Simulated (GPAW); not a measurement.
# BN (Qingsongite): changed settings of a GW run in GPAW

What do changed inputs do to GW on BN (Qingsongite)?

Method: PBE and many-body steps on it, plane waves, in GPAW 26.7.0.

### Step 1. The structure

Symmetry: F-43m, No. 216, cubic system. Conventional cell: a = 3.615 Å, b = 3.615 Å, c = 3.615 Å, α = 90.00°, β = 90.00°, γ = 90.00°. Nearest to B lie 4 N at 1.57 Å. N has 4 B at 1.57 Å nearest. Farther neighbours and most contacts between anions are not listed.

As a file:

```xyz
2
Lattice="0.0000 1.8075 1.8075 1.8075 0.0000 1.8075 1.8075 1.8075 0.0000" Properties=species:S:1:pos:R:3 pbc="T T T"
B     0.0000    0.0000    0.0000
N     0.9037    0.9038    0.9037
```

The cell and positions come from the Crystallography Open Database and are kept as given unless a step says otherwise.

### Step 2. Base

This step: GPAW 26.7.0; G0W0 on PBE, plane waves, PAW.

G0W0 replaces the xc potential by the self-energy, built once from these orbitals. Only a window of levels is corrected, while the sums run over the empty bands that the input names.

Input file run.py:

```python
import json
import numpy as np
from gpaw.mpi import world
from gpaw.response.g0w0 import G0W0

gw = G0W0('full.gpw',
    filename='gw',
    kpts=[0, 24],
    bands=(2, 6),
    ecut=105,
    nbands=28,
    integrate_gamma='WS',
    ppa=True)
gw.calculate()
res = {mode: {k: v for k, v in r.items() if k != 'sigma_eskwn'}
       for mode, r in gw.all_results.items()}

if world.rank == 0:
    with open('result.json', 'w') as f:
        json.dump(res, f, default=lambda x: x.tolist())
```

Run with:

```sh
$ mpirun -n 4 gpaw python run.py
```

Numbers of over 12 decimals in the logs are rounded to 6 here.

Log:

```text
Using integrator: PointIntegrator
FrequencyGridDescriptor(from 0.000+0.000j to 0.000+27.211j eV, 2 points)
Nonperiodic BCs:  [False False False]
Using integrator: PointIntegrator
FrequencyGridDescriptor(from 0.000+0.000j to 0.000+27.211j eV, 2 points)
Nonperiodic BCs:  [False False False]
  ___  _ _ _
 |   || | | |
 | | || | | |
 |__ ||_____|
 |___|

BZ k-points: Symmetries present (total): 24

  [... matrices ...]
512 k-points: 8 x 8 x 8 Monkhorst-Pack grid + [1/16,1/16,1/16]
29 k-points in the irreducible part of the Brillouin zone
       k-points in crystal coordinates                weights
   0:     0.00000000    0.00000000    0.00000000          1/512
   1:     0.12500000    0.12500000    0.00000000          6/512
   2:     0.12500000    0.12500000    0.12500000          8/512
   3:     0.25000000    0.12500000    0.12500000         12/512
   4:     0.25000000    0.25000000    0.00000000          6/512
   5:     0.25000000    0.25000000    0.12500000         24/512
   6:     0.25000000    0.25000000    0.25000000          8/512
   7:     0.37500000    0.25000000   -0.37500000         24/512
   8:     0.37500000    0.25000000    0.12500000         24/512
   9:     0.37500000    0.25000000    0.25000000         24/512
          ...
  28:     0.50000000    0.50000000    0.50000000          4/512

Distributing spins, k-points and bands (1 x 2 x 4) over 4 processes
Number of blocks: 1

Quasi particle states:
k-points (IBZ indices): [0, 24]
Band range: (2, 6)
  [... matrices ...]
Computational parameters:
Plane wave cut-off: 105 eV
Number of bands: 28
Coulomb cutoff: None
Broadening: 0.1 eV

fxc modes: GW
Kernel: RPA
Using Godby-Needs plasmon-pole approximation:
  Fitting energy: i*E0, E0 = 1.000 Hartree
Summing all q:

Calculating screened Coulomb potential
No Coulomb truncation
FrequencyGridDescriptor(from 0.000+0.000j to 0.000+27.211j eV, 2 points)
Removing empty qpoint cache files...

Calculating chi0 body with:
    Ground state adapter containing:
    Number of spins: 1
    Number of kpoints: 512
    Number of irreducible kpoints: 29
    Number of completely occupied states: 4
    Number of partially occupied states: 4
    Occupied states memory: 0.205994 M / cpu

    Linear response parametrization:
    q_c: [0.0, 0.0, 0.0]
    Number of frequency points: 2
    Planewave cutoff: 105.0
    Number of bands: 28
    Number of planewaves: 27
    Broadening (eta): 1e-06
    comm.size: 4
    kncomm.size: 4
    blockcomm.size: 1

    Memory estimate of potentially large arrays:
        chi0_wGG: 0.022247 M / cpu
Integrating chi0 body.

Symmetries of q_c:
    Direct symmetries (Uq -> q): 24
    Indirect symmetries (TUq -> q): 24
In total 48 allowed symmetries.

  [... matrices ...]
29 groups of equivalent kpoints. 94.3359375% reduction.

Integral kind: response function
Integrating chi0 head and wings.

Symmetries of q_c:
    Direct symmetries (Uq -> q): 24
    Indirect symmetries (TUq -> q): 24
In total 48 allowed symmetries.

  [... matrices ...]
29 groups of equivalent kpoints. 94.3359375% reduction.

Integral kind: response function wings

Calculating chi0 body with:
    Ground state adapter containing:
    Number of spins: 1
    Number of kpoints: 512
    Number of irreducible kpoints: 29
    Number of completely occupied states: 4
    Number of partially occupied states: 4
    Occupied states memory: 0.205994 M / cpu

[... the further q-points ...]

Results:
f:      Occupation numbers
eps:     KS-eigenvalues [eV]
vxc:     KS vxc [eV]
exx:     Exact exchange [eV]
sigma:   Self-energies [eV]
dsigma:  Self-energy derivatives
Z:       Renormalization factors
qp:      QP-energies [eV]

k-point 0 (0): (0.000, 0.000, 0.000)                GW
band       f     eps     vxc     exx   sigma  dsigma       Z      qp
                                                                   GW
   2   1.000  10.095 -19.276 -22.790   3.045  -0.203   0.831   9.705
   3   1.000  10.095 -19.276 -22.790   3.045  -0.203   0.831   9.705
   4   0.000  18.923 -14.662  -7.966  -4.789  -0.183   0.845  20.534
   5   0.000  18.923 -14.662  -7.966  -4.789  -0.183   0.845  20.534

k-point 1 (24): (0.500, 0.500, 0.000)                GW
band       f     eps     vxc     exx   sigma  dsigma       Z      qp
                                                                   GW
   2   1.000   5.196 -17.087 -22.204   3.933  -0.221   0.819   4.226
   3   1.000   5.196 -17.087 -22.204   3.933  -0.221   0.819   4.226
   4   0.000  14.552 -13.270  -8.053  -4.145  -0.167   0.857  15.471
   5   0.000  19.330 -13.926  -7.948  -4.650  -0.173   0.853  20.462
```

The job ended after 22 s (4 MPI ranks of Intel Xeon Platinum 8488C (Sapphire Rapids), shared host; peak memory 1.1 GiB; 88 s of CPU time).

Numbers from this step:

| Quantity | Value |
| --- | --- |
| G0W0 gap on the points computed | 5.766 eV |
| least direct G0W0 gap on the computed points | 10.83 eV |
| Z at the valence top | 0.8309 |
| Z at the conduction bottom | 0.8566 |
| starting gap on the mesh | 4.457 eV |
| k of the valence top | 0, 0, 0 |
| k of the conduction bottom | 0.5, 0.5, 0 |

The gap on the mesh goes from 4.46 eV to 5.77 eV, a correction of +1.31 eV.

### Step 3. More bands than the file holds

Changes to run.py since step 2:

```diff
@@ -9,4 +9,4 @@
     bands=(2, 6),
-    ecut=105,
-    nbands=28,
+    ecut=140,
+    nbands=555,
     integrate_gamma='WS',
```

Run with:

```sh
$ mpirun -n 4 gpaw python run.py
```

Log:

```text
Using integrator: PointIntegrator
FrequencyGridDescriptor(from 0.000+0.000j to 0.000+27.211j eV, 2 points)
Nonperiodic BCs:  [False False False]
Using integrator: PointIntegrator
FrequencyGridDescriptor(from 0.000+0.000j to 0.000+27.211j eV, 2 points)
Nonperiodic BCs:  [False False False]
  ___  _ _ _
 |   || | | |
 | | || | | |
 |__ ||_____|
 |___|

BZ k-points: Symmetries present (total): 24

  [... matrices ...]
512 k-points: 8 x 8 x 8 Monkhorst-Pack grid + [1/16,1/16,1/16]
29 k-points in the irreducible part of the Brillouin zone
       k-points in crystal coordinates                weights
   0:     0.00000000    0.00000000    0.00000000          1/512
   1:     0.12500000    0.12500000    0.00000000          6/512
   2:     0.12500000    0.12500000    0.12500000          8/512
[...]
9:     0.37500000    0.25000000    0.25000000         24/512
          ...
  28:     0.50000000    0.50000000    0.50000000          4/512

Distributing spins, k-points and bands (1 x 2 x 4) over 4 processes
Number of blocks: 1

Quasi particle states:
k-points (IBZ indices): [0, 24]
Band range: (2, 6)
  [... matrices ...]
Computational parameters:
Plane wave cut-off: 140 eV
Number of bands: 555
Coulomb cutoff: None
Broadening: 0.1 eV

fxc modes: GW
Kernel: RPA
Using Godby-Needs plasmon-pole approximation:
  Fitting energy: i*E0, E0 = 1.000 Hartree
Summing all q:

Calculating screened Coulomb potential
No Coulomb truncation
FrequencyGridDescriptor(from 0.000+0.000j to 0.000+27.211j eV, 2 points)
Removing empty qpoint cache files...

Calculating chi0 body with:
    Ground state adapter containing:
    Number of spins: 1
    Number of kpoints: 512
    Number of irreducible kpoints: 29
    Number of completely occupied states: 4
    Number of partially occupied states: 4
    Occupied states memory: 0.205994 M / cpu

    Linear response parametrization:
    q_c: [0.0, 0.0, 0.0]
    Number of frequency points: 2
    Planewave cutoff: 140.0
    Number of bands: 555
    Number of planewaves: 59
    Broadening (eta): 1e-06
    comm.size: 4
    kncomm.size: 4
    blockcomm.size: 1

    Memory estimate of potentially large arrays:
        chi0_wGG: 0.106232 M / cpu
Integrating chi0 body.

Symmetries of q_c:
    Direct symmetries (Uq -> q): 24
    Indirect symmetries (TUq -> q): 24
In total 48 allowed symmetries.

  [... matrices ...]
29 groups of equivalent kpoints. 94.3359375% reduction.

Integral kind: response function

--- the script ended with ---
AssertionError: Increase GS-nbands or decrease chi0-nbands!
```

Run time: 13 s. Hardware: 4 MPI ranks; peak memory 0.85 GiB.

The run stopped with an error after 13 s.

The program's words: AssertionError: Increase GS-nbands or decrease chi0-nbands!

The fault put into this input: more bands than the file holds.

### Step 4. Side by side

Times are wall times on 4 MPI ranks of Intel Xeon Platinum 8488C (Sapphire Rapids), shared host, good to a factor of about two.

```csv
run,mesh,bands,screening cutoff (eV),DFT gap (eV),gap on the mesh (eV),direct (eV),time
base,8×8×8,28,105,4.457,5.766,10.829,22 s
```

### Step 5. Results

| Quantity | Value |
| --- | --- |
| base | 5.766 eV |
| known limits | not at the basis limit |

In words: Bands and cutoff are finite, so the gap is not at the basis limit. The miss can reach some tenths of an eV and take either sign; the mesh is an error of its own. These stock PAW sets were not made for GW. In the G0W0 run levels were corrected at 2 k points alone, so a gap called «on the mesh» is the least over those, and an edge elsewhere would be missed.

[Paths, hosts, dates, memory and timing lines, banners, echoed tables and standing remarks are left out of the program output.]

[Logs are printed without paths, hosts, clocks, repeated set-up lines and the standing remarks that a program may print on its own settings, such as how far it seeks lower states.]

[Runs of the session that timed out or met a known fault of the program may be left out.]

[Hosts, paths, dates, database ids (printed as entryN), source tags and the programs' standing remarks are cut or masked in the printed files.]
